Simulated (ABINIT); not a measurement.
## Li2HN (R3m): G0W0 in ABINIT against the bands in the screening

Aim: move the bands in the screening of a G0W0 run on Li2HN (R3m) over a wide range.

Method: PBEsol and many-body steps on it, plane waves, in ABINIT 10.8.3.

This is a report of a sequence of runs, with most program output left out.

### 1. Set-up

The structure is trigonal, space group R3m (No. 160). The conventional cell has a = 3.603 Å, b = 3.603 Å, c = 9.097 Å, α = 90.00°, β = 90.00°, γ = 120.00°. Nearest to Li lie 1 H at 1.76 Å and 3 N at 2.09 Å. Li has 4 N at 2.07 to 2.29 Å and 3 H at 2.08 Å nearest. Nearest to H lie 1 N at 1.03 Å and 4 Li at 1.76 to 2.08 Å. Nearest to N lie 1 H at 1.03 Å and 7 Li at 2.07 to 2.29 Å. Farther neighbours and most contacts between anions are not listed.

The cell and positions are those that the Materials Project relaxed with its own functionals (PBE, PBE+U or r2SCAN), kept fixed.

### 2. Screening, 4×4×4 mesh, 14 bands, screening to 106.1 eV

This step: ABINIT 10.8.3; RPA screening on PBEsol, plane waves, norm-conserving pseudopotentials.

The RPA dielectric matrix is built and inverted for each q.

File run.abi:

```
acell 3*1.0 Angstrom
rprim 
  1.801550854310 1.040125870694 3.032341226900
  -1.801550854310 1.040125870694 3.032341226900
  0.000000000000 -2.080251741389 3.032341226900
ntypat 3
znucl 3 1 7
natom 4
typat 1 1 2 3
xred 
  0.282210000000 0.282210000000 0.282210000000
  0.747246000000 0.747246000000 0.747246000000
  0.088517000000 0.088517000000 0.088517000000
  0.975026000000 0.975026000000 0.975026000000
pp_dirpath "pseudos"
pseudos "Li.upf, H.upf, N.upf"
ecut 36
ngkpt 4 4 4
nshiftk 1
shiftk 0 0 0
kptopt 1
chksymbreak 0
istwfk *1
occopt 1
irdwfk 1
optdriver 3
nband 14
ecuteps 3.9
inclvkb 2
awtr 1
symchi 1
indata_prefix "in"
outdata_prefix "out"
tmpdata_prefix "tmp"
```

On the command line:

```sh
$ OMP_NUM_THREADS=1 mpirun -n 4 abinit run.abi > log
```

Elapsed: 3.3 s, on 4 MPI ranks of Arm Neoverse V1, shared host; peak memory 0.39 GiB.

This step gave:

* ε∞ with local fields, on this mesh, along the program's q direction: 3.585
* the same without local fields: 4.037
* plasma frequency: 22.03 eV
* plane waves in the screening matrix: 71

Local fields lower ε∞ by 11 %. On a Γ-centred mesh this coarse the value itself is usually too large, while a short band sum pulls it down.

### 3. 14 bands

The self-energy is evaluated for the states that the input lists, and the levels follow from it, in one-shot runs by the linearised quasiparticle equation.

This step: G0W0 on PBEsol, plane waves, norm-conserving pseudopotentials.

run.abi, as its differences from that of step 2:

```diff
@@ -25,8 +25,15 @@
 irdwfk 1
-optdriver 3
-nband 14
+optdriver 4
+nband 25
+gwcalctyp 0
+ecutsigx 36
+symsigma 1
+nkptgw 1
+kptgw 
+  0.0000000000 0.0000000000 0.0000000000
+bdgw 
+  5 8
 ecuteps 3.9
-inclvkb 2
-awtr 1
-symchi 1
+irdscr 1
+ppmodel 1
 indata_prefix "in"
```

Elapsed: 2.4 s, on 4 MPI ranks; peak memory 0.12 GiB; 9.2 s of CPU time.

Numbers from this step:

| Property | Result |
| --- | --- |
| G0W0 gap on the points computed | 4.071 eV |
| starting gap on the mesh | 2.408 eV |
| k of the valence top | 0, 0, 0 |
| k of the conduction bottom | 0, 0, 0 |
| Z at the valence top | 0.766 |
| Z at the conduction bottom | 0.817 |
| least direct G0W0 gap on the computed points | 4.071 eV |

The gap on the mesh goes from 2.41 eV to 4.07 eV, a correction of +1.66 eV.

### 4. Screening, 4×4×4 mesh, 25 bands, screening to 106.1 eV

This step: RPA screening on PBEsol, plane waves, norm-conserving pseudopotentials.

run.abi, as its differences from that of step 3:

```diff
@@ -25,15 +25,8 @@
 irdwfk 1
-optdriver 4
+optdriver 3
 nband 25
-gwcalctyp 0
-ecutsigx 36
-symsigma 1
-nkptgw 1
-kptgw 
-  0.0000000000 0.0000000000 0.0000000000
-bdgw 
-  5 8
 ecuteps 3.9
-irdscr 1
-ppmodel 1
+inclvkb 2
+awtr 1
+symchi 1
 indata_prefix "in"
```

Elapsed: 4.9 s, on 4 MPI ranks; peak memory 0.42 GiB.

This step gave:

| Quantity | Value |
| --- | --- |
| ε∞ with local fields, on this mesh, along the program's q direction | 3.623 |
| the same without local fields | 4.121 |
| plasma frequency | 22.03 eV |
| plane waves in the screening matrix | 71 |

### 5. 25 bands

This step: G0W0 on PBEsol, plane waves, norm-conserving pseudopotentials.

run.abi, as its differences from that of step 4:

```diff
@@ -25,8 +25,15 @@
 irdwfk 1
-optdriver 3
+optdriver 4
 nband 25
+gwcalctyp 0
+ecutsigx 36
+symsigma 1
+nkptgw 1
+kptgw 
+  0.0000000000 0.0000000000 0.0000000000
+bdgw 
+  5 8
 ecuteps 3.9
-inclvkb 2
-awtr 1
-symchi 1
+irdscr 1
+ppmodel 1
 indata_prefix "in"
```

Run time: 2.4 s. Hardware: 4 MPI ranks; peak memory 0.13 GiB.

Numbers from this step:

- G0W0 gap on the points computed: 3.894 eV
- starting gap on the mesh: 2.408 eV
- k of the valence top: 0, 0, 0
- k of the conduction bottom: 0, 0, 0
- Z at the valence top: 0.774
- Z at the conduction bottom: 0.82
- least direct G0W0 gap on the computed points: 3.894 eV

Against the run before, the gap moves by −0.177 eV.

### 6. Screening, 4×4×4 mesh, 51 bands, screening to 106.1 eV

This step: RPA screening on PBEsol, plane waves, norm-conserving pseudopotentials.

run.abi, as its differences from that of step 5:

```diff
@@ -25,15 +25,8 @@
 irdwfk 1
-optdriver 4
-nband 25
-gwcalctyp 0
-ecutsigx 36
-symsigma 1
-nkptgw 1
-kptgw 
-  0.0000000000 0.0000000000 0.0000000000
-bdgw 
-  5 8
+optdriver 3
+nband 51
 ecuteps 3.9
-irdscr 1
-ppmodel 1
+inclvkb 2
+awtr 1
+symchi 1
 indata_prefix "in"
```

It took 8.8 s on 4 MPI ranks; peak memory 0.52 GiB.

This step gave:

```
ε∞ with local fields, on this mesh, along the program's q direction : 3.634
the same without local fields                                       : 4.141
plasma frequency                                                    : 22.03 eV
plane waves in the screening matrix                                 : 71
```

### 7. 51 bands

This step: G0W0 on PBEsol, plane waves, norm-conserving pseudopotentials.

run.abi, as its differences from that of step 6:

```diff
@@ -25,8 +25,15 @@
 irdwfk 1
-optdriver 3
-nband 51
+optdriver 4
+nband 25
+gwcalctyp 0
+ecutsigx 36
+symsigma 1
+nkptgw 1
+kptgw 
+  0.0000000000 0.0000000000 0.0000000000
+bdgw 
+  5 8
 ecuteps 3.9
-inclvkb 2
-awtr 1
-symchi 1
+irdscr 1
+ppmodel 1
 indata_prefix "in"
```

Run time: 2.4 s. Hardware: 4 MPI ranks; peak memory 0.12 GiB.

Numbers from this step:

```yaml
g0w0_gap_on_the_points_computed: 3.812 eV
starting_gap_on_the_mesh: 2.408 eV
k_of_the_valence_top: 0, 0, 0
k_of_the_conduction_bottom: 0, 0, 0
least_direct_g0w0_gap_on_the_computed_points: 3.812 eV
```

Against the run before, the gap moves by −0.082 eV.

### 8. The runs together

Times are wall times on 4 MPI ranks of Arm Neoverse V1, shared host, good to a factor of about two. A run's time includes the screening step that it read.

| run | mesh | bands | screening cutoff (eV) | DFT gap (eV) | gap on the mesh (eV) | direct (eV) | ε∞ used | time |
| --- | --- | --- | --- | --- | --- | --- | --- | --- |
| 14 bands | 4×4×4 | 25 | 106.1 | 2.408 | 4.071 | 4.071 | 3.58 | 5.7 s |
| 25 bands | 4×4×4 | 25 | 106.1 | 2.408 | 3.894 | 3.894 | 3.62 | 7.3 s |
| 51 bands | 4×4×4 | 25 | 106.1 | 2.408 | 3.812 | 3.812 | 3.63 | 11 s |

### 9. What came out

| Quantity | Value |
| --- | --- |
| 14 bands | 4.071 eV |
| 25 bands | 3.894 eV |
| 51 bands | 3.812 eV |
| known limits | not at the basis limit; coarse k mesh |

In words: The setting moved: bands in the screening. From 14 bands to 51 bands the gap moves by −0.26 eV. The last step still moves it by −0.082 eV. Bands and screening cutoff are coupled, so a series along one setting does not show full convergence. Bands and cutoff are finite, so the gap is not at the basis limit. The miss can reach some tenths of an eV and take either sign; the mesh is an error of its own. In the G0W0 runs levels were corrected at 1 k point alone, so a gap called «on the mesh» is the least over those, and an edge elsewhere would be missed. The 4×4×4 mesh is coarse for this cell, which bears on the long-range parts of exchange and screening.

[Paths, hosts, dates, memory and timing lines, banners, echoed tables and standing remarks are left out of the program output.]

[Logs are printed without paths, hosts, clocks, repeated set-up lines and the standing remarks that a program may print on its own settings, such as how far it seeks lower states.]

[Runs of the session that timed out or met a known fault of the program may be left out.]

[Hosts, paths, dates, database ids (printed as entryN), source tags and the programs' standing remarks are cut or masked in the printed files.]

[G0W0 gaps are taken among the corrected bands and points alone; a level outside them can change the order at an edge.]

[Where the unnamed code stands beside ABINIT at settings called matched, ABINIT's density can come from a denser mesh and the files from another edition; pairs whose starting gaps differed by over 0.03 eV were left out, so agreement reads better than it is.]
